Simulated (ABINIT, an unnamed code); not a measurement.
# SiC (Moissanite 3C): response to strain, field and displacements

Wanted: the second derivatives of the energy of SiC (Moissanite 3C) by strain, field and displacement.

Method: DFT LDA, scalar-relativistic, plane waves, PseudoDojo norm-conserving pseudopotentials, in ABINIT 10.8.3.

The experiments to compare with:

For SiC, 3C polytype (zincblende) (single crystals from silicon oxide and carbon black reaction at 2800 K, annealed in air), “On melting of silicon carbide under pressure” (2012, arxiv:1210.3244) quotes earlier work: lattice constant a (a of cubic 3C-SiC starting crystals) 4.357 Å [Starting-material characterisation; no method, uncertainty or temperature given].

“Infrared properties of SiC particles” (1999, arxiv:astro-ph/9903031) quotes from earlier work for SiC, 3C (beta, cubic zinc blende) (literature average; scatter up to 0.2): ε∞ (high-frequency dielectric constant) 6.49 [average of published experimental values; polytype label garbled in the row, 3C inferred …].

“The effects of helium, strontium, and silver triple ions implanted into SiC” (2023, pmc:10585298) reports for SiC, zincblende 3C (polycrystalline, some 6H present), by Raman spectroscopy, 532 nm (un-implanted polycrystalline wafer, mainly 3C with some 6H): Raman mode (TO, upper component of the split transverse peak) about 794.3 cm⁻¹ [polycrystalline mixed 3C/6H wafer; TO peak is split, unlike ideal 3C].

“Optical properties of silicon carbide for astrophysical applications I. New laboratory infrared reflectance spectra and optical constants” (2008, arxiv:0803.1210) reports for SiC, 3C (zinc blende), by FTIR reflectance, classical dispersion analysis (high-purity CVD 3C-SiC wafer, 292 K): infrared mode (TO at Gamma) about 797.5 cm⁻¹ [TO position from reflectance band and dispersion fit; imperfect surface polish].

This is a report of a sequence of runs, with most program output left out.

### 1. Set-up

It takes space group F-43m (No. 216, cubic). The conventional cell has a = 4.358 Å, b = 4.358 Å, c = 4.358 Å, α = 90.00°, β = 90.00°, γ = 90.00°. Nearest to Si lie 4 C at 1.89 Å. Nearest to C lie 4 Si at 1.89 Å. Farther neighbours are not listed.

As a file:

```cif
data_structure
_symmetry_space_group_name_H-M 'F-43m'
_symmetry_Int_Tables_number 216
_cell_length_a 4.3580
_cell_length_b 4.3580
_cell_length_c 4.3580
_cell_angle_alpha 90.000
_cell_angle_beta 90.000
_cell_angle_gamma 90.000
_cell_volume 82.77
loop_
_atom_site_label
_atom_site_type_symbol
_atom_site_symmetry_multiplicity
_atom_site_Wyckoff_symbol
_atom_site_fract_x
_atom_site_fract_y
_atom_site_fract_z
_atom_site_occupancy
Si1 Si 4 a 0.00000 0.00000 0.00000 1
C1 C 4 d 0.25000 0.25000 0.75000 1
```

### 2. A first look

A first run with smearing and empty bands tells whether the crystal has a gap, which decides between fixed occupations and smearing later on.

Input file probe.abi:

```
# ground state
tolvrs 1.0d-08
prtden 1
prtwf 1

# basis, mesh and filling
ecut 46.0
ecutsm 3.0
ngkpt 8 8 8
nshiftk 1
shiftk 0.0 0.0 0.0
istwfk *1
occopt 7
tsmear 0.005
nband 9
nstep 100
diemac 9.0
prtebands 0
prtgsr 0
useylm 1

# cell and atoms
acell 5.82332589 5.82332589 5.82332589
rprim 
    -0.7071067812 0.0 0.7071067812
    0.0 0.7071067812 0.7071067812
    -0.7071067812 0.7071067812 0.0
ntypat 2
znucl 14 6
natom 2
typat 1 2
xred 
    0.0 0.0 0.0
    0.25 0.25 0.25
pp_dirpath "./pseudo"
pseudos "Si.upf, C.upf"
```

Command:

```
OMP_NUM_THREADS=1 mpirun -n 4 abinit probe.abi > probe.log
```

This step gave:

| Item | Value |
| --- | --- |
| volume per atom | 10.35 Å³ |
| pressure | -4.872 GPa |
| gap on the k-mesh | 1.328 eV |

A gap of 1.3 eV opens on this mesh, so the crystal is taken as an insulator.

### 3. Relaxation

The harmonic expansion needs vanishing forces, and a free crystal bears no stress, so cell and atoms are brought to rest. Stress is more sensitive to the basis than forces are: the last 3 Ha under the cutoff are smoothed with ecutsm.

Input file relax.abi:

```
# relaxation
ionmov 2
optcell 2
dilatmx 1.08
ntime 40
tolmxf 1.0d-05
tolvrs 1.0d-14
prtwf 0
prtden 0
chksymtnons 0

# basis, mesh and filling
ecut 46.0
ecutsm 3.0
ngkpt 10 10 10
nshiftk 1
shiftk 0.0 0.0 0.0
istwfk *1
occopt 1
nband 4
nstep 100
diemac 9.0
prtebands 0
prtgsr 0
useylm 1

# cell and atoms
acell 5.82332589 5.82332589 5.82332589
rprim 
    -0.7071067812 0.0 0.7071067812
    0.0 0.7071067812 0.7071067812
    -0.7071067812 0.7071067812 0.0
ntypat 2
znucl 14 6
natom 2
typat 1 2
xred 
    0.0 0.0 0.0
    0.25 0.25 0.25
pp_dirpath "./pseudo"
pseudos "Si.upf, C.upf"
```

Command:

```
OMP_NUM_THREADS=1 mpirun -n 4 abinit relax.abi > relax.log
```

Step by step:

```
step  energy less that of the first step (eV)  largest force (eV/Å)  volume (Å³)
   1                                   0.0000                0.0000        20.69
   2                                  -0.0063                0.0000        20.38
   3                                  -0.0071                0.0000        20.23
   4                                  -0.0071                0.0000        20.24
```

```
conventional cell, symmetrised  before  after  change
                         a (Å)   4.358  4.326  -0.7 %
                         b (Å)   4.358  4.326  -0.7 %
                         c (Å)   4.358  4.326  -0.7 %
              volume (Å³/atom)   10.35  10.12  -2.2 %
```

The relaxed structure:

```xyz
2
Lattice="-2.1629 0.0000 2.1629 0.0000 2.1629 2.1629 -2.1629 2.1629 0.0000" Properties=species:S:1:pos:R:3 pbc="T T T"
Si    0.0000    0.0000    0.0000
C    -1.0814    1.0814    1.0814
```

Read from the output:

```yaml
volume_per_atom: 10.12 Å³
pressure: -3.34e-4 GPa
```

The volume changes by -2.2 % in this run and stands -2.2 % from the first cell.

### 4. Ground state

First-order wavefunctions inherit every error of the ground state, hence the very tight tolvrs. The mesh is shifted off Γ, since shifted meshes converge sums over the zone faster. ecutsm smooths the kinetic energy at the cutoff, which the strain response needs since the basis changes with the cell.

Input file gs.abi:

```
# ground state
tolvrs 1.0d-16
prtden 1
prtwf 1

# basis, mesh and filling
ecut 46.0
ecutsm 3.0
ngkpt 8 8 8
nshiftk 4
shiftk 
    0.5 0.5 0.5
    0.5 0.0 0.0
    0.0 0.5 0.0
    0.0 0.0 0.5
istwfk *1
occopt 1
nband 4
nstep 100
diemac 9.0
prtebands 0
prtgsr 0
useylm 1

# cell and atoms
acell 5.780194036 5.780194036 5.780194036
rprim 
    -0.7071067812 0.0 0.7071067812
    0.0 0.7071067812 0.7071067812
    -0.7071067812 0.7071067812 0.0
ntypat 2
znucl 14 6
natom 2
typat 1 2
xred 
    0.0 0.0 0.0
    0.25 0.25 0.25
pp_dirpath "./pseudo"
pseudos "Si.upf, C.upf"
```

Command:

```
OMP_NUM_THREADS=1 mpirun -n 4 abinit gs.abi > gs.log
```

Numbers from this step:

* pressure: -0.001840 GPa

The cell stands at -0.0018 GPa, close enough for phonons.

### 5. Empty bands

Empty bands on the ground state's density check that the gap assumed so far is there in this cell.

Input file gap.abi:

```
# empty bands on the ground state's density
iscf -2
getden_filepath "gso_DEN"
tolwfr 1.0d-12
nbdbuf 2
prtwf 0

# basis, mesh and filling
ecut 46.0
ecutsm 3.0
ngkpt 12 12 12
nshiftk 1
shiftk 0.0 0.0 0.0
istwfk *1
occopt 1
nband 8
nstep 100
diemac 9.0
prtebands 0
prtgsr 0
useylm 1

# cell and atoms
acell 5.780194036 5.780194036 5.780194036
rprim 
    -0.7071067812 0.0 0.7071067812
    0.0 0.7071067812 0.7071067812
    -0.7071067812 0.7071067812 0.0
ntypat 2
znucl 14 6
natom 2
typat 1 2
xred 
    0.0 0.0 0.0
    0.25 0.25 0.25
pp_dirpath "./pseudo"
pseudos "Si.upf, C.upf"
```

Command:

```
OMP_NUM_THREADS=1 mpirun -n 4 abinit gap.abi > gap.log
```

Read from the output:

| Item | Value |
| --- | --- |
| gap on the k-mesh | 1.311 eV |

In this cell the gap on the mesh is 1.3 eV, indirect (smallest direct 4.6 eV), so fixed occupations hold.

### 6. Zone-centre response

The derivative of the wavefunctions by k comes first, since the response to a field is built on it; then the field and the displacements that symmetry doesn't supply are solved at q = 0. Strain perturbations add the elastic and piezoelectric tensors.

It reads the wavefunctions written in step 4.

Input file dfpt_gamma.abi:

```
ndtset 2

# common to the responses
getwfk_filepath "gso_WFK"
kptopt 2
nqpt 1
qpt 0.0 0.0 0.0
asr 0
chneut 0

# d/dk
rfelfd1 2
rfdir1 1 1 1
iscf1 -3
tolwfr1 1.0d-20

# displacements, field, strain
rfphon2 1
rfatpol2 1 2
rfdir2 1 1 1
rfelfd2 3
getddk2 1
rfstrs2 3
tolvrs2 1.0d-10
prtwf2 0

# basis, mesh and filling
ecut 46.0
ecutsm 3.0
ngkpt 8 8 8
nshiftk 4
shiftk 
    0.5 0.5 0.5
    0.5 0.0 0.0
    0.0 0.5 0.0
    0.0 0.0 0.5
istwfk *1
occopt 1
nband 4
nstep 100
diemac 9.0
prtebands 0
prtgsr 0
useylm 1

# cell and atoms
acell 5.780194036 5.780194036 5.780194036
rprim 
    -0.7071067812 0.0 0.7071067812
    0.0 0.7071067812 0.7071067812
    -0.7071067812 0.7071067812 0.0
ntypat 2
znucl 14 6
natom 2
typat 1 2
xred 
    0.0 0.0 0.0
    0.25 0.25 0.25
pp_dirpath "./pseudo"
pseudos "Si.upf, C.upf"
```

Command:

```
OMP_NUM_THREADS=1 mpirun -n 4 abinit dfpt_gamma.abi > dfpt_gamma.log
```

This step gave:

| Property | Result |
| --- | --- |
| miss of the charge sum rule | 6.38e-5 e |
| largest acoustic frequency at the zone centre before the sum rule | 0.44 cm⁻¹ |
| highest optical zone-centre mode (no LO-TO term) | 798.0 cm⁻¹ |
| lowest optical zone-centre mode | 798.0 cm⁻¹ |
| mean high-frequency dielectric constant | 6.87 |
| largest Born charge in size (third of the trace) | 2.722 e |

Born charge (rows field, columns displacement), before the sum rule (e), principal values of the symmetric part by kind of site:

```
atom  atoms with these values    low  middle   high   mean
 Si1                        1   2.72    2.72   2.72   2.72
  C2                        1  -2.72   -2.72  -2.72  -2.72
```

In full for Si1:

```
2.72 0.00 0.00
0.00 2.72 0.00
0.00 0.00 2.72
```

High-frequency dielectric tensor:

```
6.87 0.00 0.00
0.00 6.87 0.00
0.00 0.00 6.87
```

The acoustic modes at Γ come out as far as 0.4 cm⁻¹ from zero, where they should vanish, a small numerical error; the Born charges miss their sum rule by 6.4e-5 e, which is good.

### 7. Zone-centre analysis

anaddb reads the merged derivatives, imposes the acoustic sum rule and charge neutrality, and adds the LO-TO term along chosen directions. Relaxed-ion constants follow from the clamped ones, the internal strain and the force constants.

Input file anaddb.abi:

```
ddb_filepath "gamma_DDB"
output_file "anaddb.abo"
outdata_prefix "anaddb"
asr 1
chneut 1
enunit 2
eivec 1
nph1l 1
qph1l 0.0 0.0 0.0 1.0
dieflag 3
nph2l 3
qph2l 
    1.0 0.0 0.0 0.0
    0.0 0.0 1.0 0.0
    1.0 1.0 1.0 0.0
elaflag 3
instrflag 1
piezoflag 3
```

Input file mrgddb.in:

```
gamma_DDB
merged
2
dfpt_gammao_DS2_DDB
gso_DDB
```

Command:

```
mrgddb < mrgddb.in > mrgddb.log
OMP_NUM_THREADS=1 anaddb anaddb.abi > anaddb.log
```

This step gave:

- miss of the charge sum rule: 6.40e-5 e
- mean static dielectric constant: 10.23
- highest mode moved by the LO-TO term: 973.9 cm⁻¹

No LO-TO term; unit eigenvectors of the mass-weighted matrix, from anaddb's displacements. The modes at Γ (shares of kinetic energy by element, %):

```csv
mode,frequency (cm⁻¹),symmetry,Si %,C %
1,0.0,acoustic,70,30
2,0.0,acoustic,70,30
3,0.0,acoustic,70,30
4,798.0,T2,30,70
5,798.0,T2,30,70
6,798.0,T2,30,70
```

Displacements in mode 4 (798.0 cm⁻¹), the largest set to 1:
```
Si1  0.00  0.00  0.43
C2   0.00  0.00 -1.00
```

Trace of the oscillator strength, degenerate modes summed. Lines of the infrared spectrum (strongest = 100):

| position (cm⁻¹) | lines merged | IR intensity, relative |
| --- | --- | --- |
| 798 | 3 | 100 |

Static dielectric tensor (ions relaxed, fixed cell):

```
10.23  0.00  0.00
 0.00 10.23  0.00
 0.00  0.00 10.23
```

C, clamped ions (GPa):

```
403.4 140.7 140.7   0.0   0.0   0.0
140.7 403.4 140.7   0.0   0.0   0.0
140.7 140.7 403.4   0.0   0.0   0.0
  0.0   0.0   0.0 284.6   0.0   0.0
  0.0   0.0   0.0   0.0 284.6   0.0
  0.0   0.0   0.0   0.0   0.0 284.6
```

C, relaxed ions (GPa):

```
403.4 140.7 140.7   0.0   0.0   0.0
140.7 403.4 140.7   0.0   0.0   0.0
140.7 140.7 403.4   0.0   0.0   0.0
  0.0   0.0   0.0 254.5   0.0   0.0
  0.0   0.0   0.0   0.0 254.5   0.0
  0.0   0.0   0.0   0.0   0.0 254.5
```

Piezoelectric e, clamped ions (C/m²). Tensor:

```csv
field along,xx,yy,zz,yz,xz,xy
x,0,0,0,0.9051,0,0
y,0,0,0,0,0.9051,0
z,0,0,0,0,0,0.9051
```

Piezoelectric e, relaxed ions (C/m²). Tensor:

| field along | xx | yy | zz | yz | xz | xy |
| --- | --- | --- | --- | --- | --- | --- |
| x | 0 | 0 | 0 | -0.0423 | 0 | 0 |
| y | 0 | 0 | 0 | 0 | -0.0423 | 0 |
| z | 0 | 0 | 0 | 0 | 0 | -0.0423 |

The rule moves no optical mode by more than 0.1 cm⁻¹.

### 8. Sum rules set otherwise (asr 0)

Without the rule the raw error of the acoustic modes shows.

Changes to anaddb.abi since step 7:

```diff
@@ -3,4 +3,4 @@
 outdata_prefix "anaddb"
-asr 1
-chneut 1
+asr 0
+chneut 0
 enunit 2
```

mrgddb.in is that of step 7.

Zone-centre frequencies as printed; negative means imaginary. Modes:

```
mode  frequency (cm⁻¹)
   1              0.44
   2              0.44
   3              0.44
   4               798
   5               798
   6               798
```

### 9. Finite strains in the unnamed code

Finite strains of the cell give the same constants by another road.

This step: DFT LDA, scalar-relativistic, plane waves, PseudoDojo norm-conserving pseudopotentials (unnamed code).

Input file input.yaml:

```yaml
crystal:
  lattice:
    - [-2.1628607162, 0.0, 2.1628607162]
    - [0.0, 2.1628607162, 2.1628607162]
    - [-2.1628607162, 2.1628607162, 0.0]
  atoms:
    - { symbol: Si, position: [0.0, 0.0, 0.0] }
    - { symbol: C, position: [0.25, 0.25, 0.25] }
kpoints:
  mp_grid: { grid: [12, 12, 12] }
hamiltonian:
  xc: lda
  pseudopotentials: { kind: nc, accuracy: standard }
scf:
  occupations: { method: fixed }
output:
  forces: true
  stress: true
  eigenvalues: true
basis:
  ecutwfc: 1251.724
elastic:
  mode: relaxed_ion
```

Command:

```
dft run input.yaml --threads 4 --pin off --max-ram 8192MiB --backend cpu --events-out ev --progress --plain --runs-dir out
```

Elapsed: 65 s, on 4 threads; peak memory 0.55 GiB; 4.2 min of CPU time.

Numbers from this step:

| Quantity | Value |
| --- | --- |
| pressure | -0.001483 GPa |

The Voigt bulk modulus by finite strains is 228.2 GPa.

### 10. Side by side

The two runs side by side. Further quantities:

```
 quantity  ABINIT  unnamed
C11 (GPa)   403.4   403.4
C12 (GPa)   140.7   140.7
C13 (GPa)   140.7   140.7
C22 (GPa)   403.4   403.4
C23 (GPa)   140.7   140.7
C33 (GPa)   403.4   403.4
C44 (GPa)   254.5   254.5
C55 (GPa)   254.5   254.5
C66 (GPa)   254.5   254.5
```

### 11. Results

```
space group after relaxation                                           : F-43m
volume per atom                                                        : 10.1 Å³
highest optical zone-centre mode (no LO-TO term)                       : 798.0 cm⁻¹
highest mode moved by the LO-TO term                                   : 973.9 cm⁻¹
mean high-frequency dielectric constant                                : 6.87
largest Born charge in size (third of the trace)                       : 2.72 e
mean static dielectric constant                                        : 10.2
C11, C33, C44, C12 (relaxed ions)                                      : 403.4, 403.4, 254.5, 140.7 GPa
imaginary optical modes at the zone centre (no q mesh in this session) : none
```

SiC (Moissanite 3C) has a bulk modulus of 228.2 GPa (Voigt mean, relaxed ions). Its largest piezoelectric constant is 0.042 C/m² in size. At the LDA level the optical modes of SiC (Moissanite 3C) at the zone centre (no LO-TO term) lie at 798 cm⁻¹. Along the directions run, the highest mode that the macroscopic field moves lies at 974 cm⁻¹. Lattice motion raises the mean dielectric constant from 6.87 to 10.23. Letting the ions relax under strain lowers the stiffness by up to 30 GPa. Strain response and finite strains agree within 0.0 % of the largest constant. The Lyddane-Sachs-Teller relation holds: (ωLO/ωTO)² is 1.49 and ε₀/ε∞ is 1.49. These are harmonic frequencies at zero temperature: anharmonic shifts and linewidths and thermal expansion are left out.

Calculation against experiment:

| quantity | measured | LDA PseudoDojo norm-conserving, ABINIT |
| --- | --- | --- |
| lattice constant a (Å) | 4.357 | 4.326 (-0.7 %) |
| ε∞ (mean of the tensor) | 6.49 | 6.87 (+5.9 %) |
| Raman mode, TO, upper component of the … (cm⁻¹) | 794.3 | 798 (+0.5 %) |
| infrared mode, TO at Gamma (cm⁻¹) | 797.5 | 798 (+0.1 %) |

Measured values from arxiv:1210.3244 (2012), arxiv:astro-ph/9903031 (1999), pmc:10585298 (2023) and arxiv:0803.1210 (2008).

How well it matches: The lattice constant a is off by -0.7 %: fair agreement. The ε∞ is off by +5.9 %: good agreement. The Raman mode is off by +0.5 %: good agreement. The infrared mode is off by +0.1 %: good agreement. The grades are ours: good and fair within 0.7 and 1.5 % for the lattice constant a, 7 and 18 % for the ε∞, 3 and 7 % for the Raman mode and 3 and 7 % for the infrared mode. Zero-point motion and thermal expansion (measured at up to 292 K) are not in the computed lattice constants, Raman mode and infrared mode.

[Host names and launcher messages were left out of these logs when they were recorded.]

[Logs are printed without paths, hosts, clocks, repeated set-up lines and the standing remarks that a program may print on its own settings, such as how far it seeks lower states.]

[Hosts, paths, dates, database ids (printed as entryN), source tags and the programs' standing remarks are cut or masked in the printed files.]
